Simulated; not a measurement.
# Tuning the hybrid under G0W0: CdS (Greenockite), part 2 of 2

Wanted: the sensitivity of G0W0 for CdS (Greenockite) to the exact-exchange fraction.

G0W0 on a series of starts, plane waves, PAW. Known limits of the many-body steps: not at the basis limit; no spin-orbit coupling.

So far. Step 5 (Start PBE with 30 % screened exact exchange): Against the run with 6×6×4 mesh, 415 empty bands, screening to 150 eV, PAW set soft_1 files on PBE with 10 % screened exact exchange, the gap moves by +0.43 eV, while the start moved by +0.85 eV.

## Step 6: Start PBE with 40 % screened exact exchange

This step: G0W0 on PBE, screened, (fraction 0.4, omega 0.2078 1/A), plane waves, PAW; PAW set soft_1.

Input file input.yaml:

```yaml
crystal:
  lattice:
    - [4.137, 0.0, 0.0]
    - [-2.0685, 3.5827470955, 0.0]
    - [0.0, 0.0, 6.7144]
  atoms:
    - { symbol: Cd, position: [0.6666666667, 0.3333333333, 0.0] }
    - { symbol: Cd, position: [0.3333333333, 0.6666666667, 0.5] }
    - { symbol: S, position: [0.6666666667, 0.3333333333, 0.375] }
    - { symbol: S, position: [0.3333333333, 0.6666666667, 0.875] }
kpoints:
  mp_grid: { grid: [6, 6, 4] }
hamiltonian:
  xc:
    exchange: pbe
    correlation: pbe
    exx: { coeff: 0.4, omega: 0.2078 }
  pseudopotentials: { kind: paw, paw: { folder: soft_1 } }
scf:
  occupations: { method: fixed }
gw:
  n_empty_bands: 415
  ecut_chi: 150.0
  qp_bands: [v2, c2]
  qp_kpoints: band_edges
  screening: { model: contour_deformation }
```

Launch:

```bash
$ dft run input.yaml --threads 3 --pin off --max-ram 92160MiB --backend cuda --events-out ev --progress --plain --runs-dir out --devices 1 --max-vram 13GiB
```

Numbers of over 12 decimals in the logs are rounded to 6 here.

The log of the run:

```text
GPUs: using 1 of 1 available (devices: 1).
[...]
GPU FFT provider: cuFFT
GPU libraries: cuBLAS 13.8.2, cuFFT 12.4.0, cuSOLVER 12.3.4
Crystal: 4 atoms, lattice volume = 99.520 Å³
Basis set: ecut = 420 eV, 1943 PW (Γ)
Bands: 32, of which v1, the nominal top of the filled ones, is band 26 counted from 1 (25 counted from 0)
Symmetry: 12 space group operations
[...]
k-points: 21 of 144 (time reversal used)
[...]
1    27      9.5470    -8.4700    -3.4986   -11.9148  0.8353     9.4932     9.4932  root
     1    28     10.4768    -7.4921    -3.7560   -11.2395  0.8377    10.4683    10.4683  root
[...]
20    25      4.5691   -19.0224     1.8976   -16.9775  0.7990     4.4214     4.4217  root
    20    26      4.5691   -19.0224     1.8976   -16.9775  0.7990     4.4214     4.4217  root
    20    27     12.0875    -7.5001    -3.8946   -11.4237  0.8330    12.1165    12.1165  root
    20    28     12.0875    -7.5001    -3.8946   -11.4237  0.8330    12.1165    12.1165  root
[key lines of the parts left out:]
Free energy (F): -18329.904846 eV
Fermi energy:    5.809953 eV
```

Elapsed: 93 s, on 1 × NVIDIA H100 80GB HBM3 (shared by 6 runs) with 3 threads of AMD EPYC 7R13 (Zen 3), shared host; peak memory 2.5 GiB.

This step gave:

- bands summed: 441
- RPA ε∞ on this mesh (eigenvalues): 3.921, 3.921, 3.946
- plane waves in the screening matrix: 391
- G0W0 gap on the mesh: 2.922 eV
- k of the valence top: 0, 0, 0
- k of the conduction bottom: 0, 0, 0
- starting gap on the mesh: 2.907 eV
- least direct G0W0 gap on the computed points: 2.922 eV

Against the run with 6×6×4 mesh, 415 empty bands, screening to 150 eV, PAW set soft_1 files on PBE with 30 % screened exact exchange, the gap moves by +0.21 eV, while the start moved by +0.45 eV.

## Step 7: Start PBE with 60 % screened exact exchange

This step: G0W0 on PBE, screened, (fraction 0.6, omega 0.2078 1/A), plane waves, PAW; PAW set soft_1.

input.yaml: that of step 6 with these lines changed.

```diff
@@ -16,3 +16,3 @@
     correlation: pbe
-    exx: { coeff: 0.4, omega: 0.2078 }
+    exx: { coeff: 0.6, omega: 0.2078 }
   pseudopotentials: { kind: paw, paw: { folder: soft_1 } }
```

The log of the run:

```text
GPUs: using 1 of 1 available (devices: 1).
[...]
GPU FFT provider: cuFFT
GPU libraries: cuBLAS 13.8.2, cuFFT 12.4.0, cuSOLVER 12.3.4
Crystal: 4 atoms, lattice volume = 99.520 Å³
Basis set: ecut = 420 eV, 1943 PW (Γ)
Bands: 32, of which v1, the nominal top of the filled ones, is band 26 counted from 1 (25 counted from 0)
Symmetry: 12 space group operations
[...]
k-points: 21 of 144 (time reversal used)
[...]
1    27      9.8849    -7.9419    -3.4367   -11.1799  0.8525     9.6865     9.6863  root
     1    28     10.8707    -7.1837    -3.6216   -10.6274  0.8544    10.6930    10.6928  root
[...]
20    25      3.9499   -18.9580     1.7181   -17.5173  0.8194     4.2266     4.2272  root
    20    26      3.9499   -18.9580     1.7181   -17.5173  0.8194     4.2266     4.2272  root
    20    27     12.4962    -7.1079    -3.7134   -10.6680  0.8510    12.3430    12.3429  root
    20    28     12.4962    -7.1079    -3.7134   -10.6680  0.8510    12.3430    12.3429  root
[key lines of the parts left out:]
Free energy (F): -18337.213242 eV
Fermi energy:    5.238058 eV
```

The job ended after 2.4 min (1 × NVIDIA H100 80GB HBM3 (shared by 6 runs) with 3 threads; peak memory 2.5 GiB; 3.3 min of CPU time).

Numbers from this step:

```yaml
bands_summed: 441
rpa_eps_infinity_on_this_mesh_eigenvalues: 3.414, 3.414, 3.444
plane_waves_in_the_screening_matrix: 391
g0w0_gap_on_the_mesh: 3.318 eV
k_of_the_valence_top: 0, 0, 0
k_of_the_conduction_bottom: 0, 0, 0
starting_gap_on_the_mesh: 3.836 eV
least_direct_g0w0_gap_on_the_computed_points: 3.318 eV
```

Against the run with 6×6×4 mesh, 415 empty bands, screening to 150 eV, PAW set soft_1 files on PBE with 40 % screened exact exchange, the gap moves by +0.40 eV, while the start moved by +0.93 eV.

## Step 8: The series

All with 6×6×4 mesh, 415 empty bands, screening to 150 eV, PAW set soft_1 files. The hybrids mix exact exchange into PBE, at short range alone; the row at zero is PBE. Times are wall times on 1 × NVIDIA H100 80GB HBM3 (shared by 6 runs) with 3 threads of AMD EPYC 7R13 (Zen 3), shared host, good to a factor of about two.

```tsv
exact-exchange fraction	starting gap (eV)	G0W0 gap (eV)	shift (eV)	mean RPA ε∞	time
0	1.22	2.05	+0.83	6.30	53 s
0.05	1.41	2.17	+0.76	5.75	87 s
0.1	1.61	2.28	+0.67	5.33	73 s
0.3	2.46	2.72	+0.26	4.27	88 s
0.4	2.91	2.92	+0.02	3.93	93 s
0.6	3.84	3.32	−0.52	3.42	2.4 min
```

The parts of the quasiparticle energy at the two band edges (eV; QP = start + Σx + Σc − Vxc):

```tsv
run	edge	start	Σx	Σc	Vxc	Z	QP
PBE	valence top	6.87	-20.87	2.06	-18.08	0.75	6.14
PBE	conduction bottom	8.08	-8.77	-3.59	-12.46	0.79	8.18
PBE with 60 % screened exact exchange	valence top	5.24	-20.41	1.56	-19.13	0.83	5.52
PBE with 60 % screened exact exchange	conduction bottom	9.07	-7.50	-3.43	-10.69	0.86	8.84
```

For a hybrid start, Vxc holds its share of exact exchange.

## Step 9: Summary of results

```json
{
 "PBE": "start 1.22 eV, G0W0 2.05 eV",
 "PBE with 5 % screened exact exchange": "start 1.41 eV, G0W0 2.17 eV",
 "PBE with 10 % screened exact exchange": "start 1.61 eV, G0W0 2.28 eV",
 "PBE with 30 % screened exact exchange": "start 2.46 eV, G0W0 2.72 eV",
 "PBE with 40 % screened exact exchange": "start 2.91 eV, G0W0 2.92 eV",
 "PBE with 60 % screened exact exchange": "start 3.84 eV, G0W0 3.32 eV",
 "known limits": "not at the basis limit; no spin-orbit coupling"
}
```

From 0 to 0.6 the starting gap changes by +2.62 eV and the G0W0 gap by +1.27 eV, while the mean ε∞ goes from 6.30 to 3.42. The correction changes sign near 0.41, where start and G0W0 agree at about 2.93 eV. Against experiment, by G0W0@PBE: the direct gap of 2.05 eV lies −0.39 eV from the measured 2.44 eV (direct, 2023); the direct gap of 2.05 eV lies −0.54 eV from the measured 2.5809 ± 0.0002 eV (exciton, quoted 2008); the direct gap of 2.05 eV lies −0.55 eV from the measured 2.5963 ± 0.0002 eV (exciton, quoted 2008). An exciton line or allowed optical edge lies below the quasiparticle gap by the binding energy; a forbidden edge can push the onset above it. The fundamental gap at the top of the series is 3.32 eV. These are gaps on a coarse mesh. The calculation has static nuclei and no excitons; a measured gap holds zero-point and thermal motion, which mostly lowers it. Against the values above the computed gap that would widen the miss. Too strong a screening could explain it: the start's gap is only 1.22 eV, and one shot does not repair that. Bands and cutoff are finite, so the gap is not at the basis limit. The miss can reach some tenths of an eV and take either sign; the mesh is an error of its own. The many-body steps are scalar-relativistic: spin-orbit coupling is not in them.

[Paths, hosts, dates, memory and timing lines, banners, echoed tables and standing remarks are left out of the program output.]

[Logs are printed without paths, hosts, clocks, repeated set-up lines and the standing remarks that a program may print on its own settings, such as how far it seeks lower states.]

[Runs of the session that timed out or met a known fault of the program may be left out.]

[Cells called generated may have been cut or substituted from an entry of the Crystallography Open Database or the Materials Project.]

[Hosts, paths, dates, database ids (printed as entryN), source tags and the programs' standing remarks are cut or masked in the printed files.]
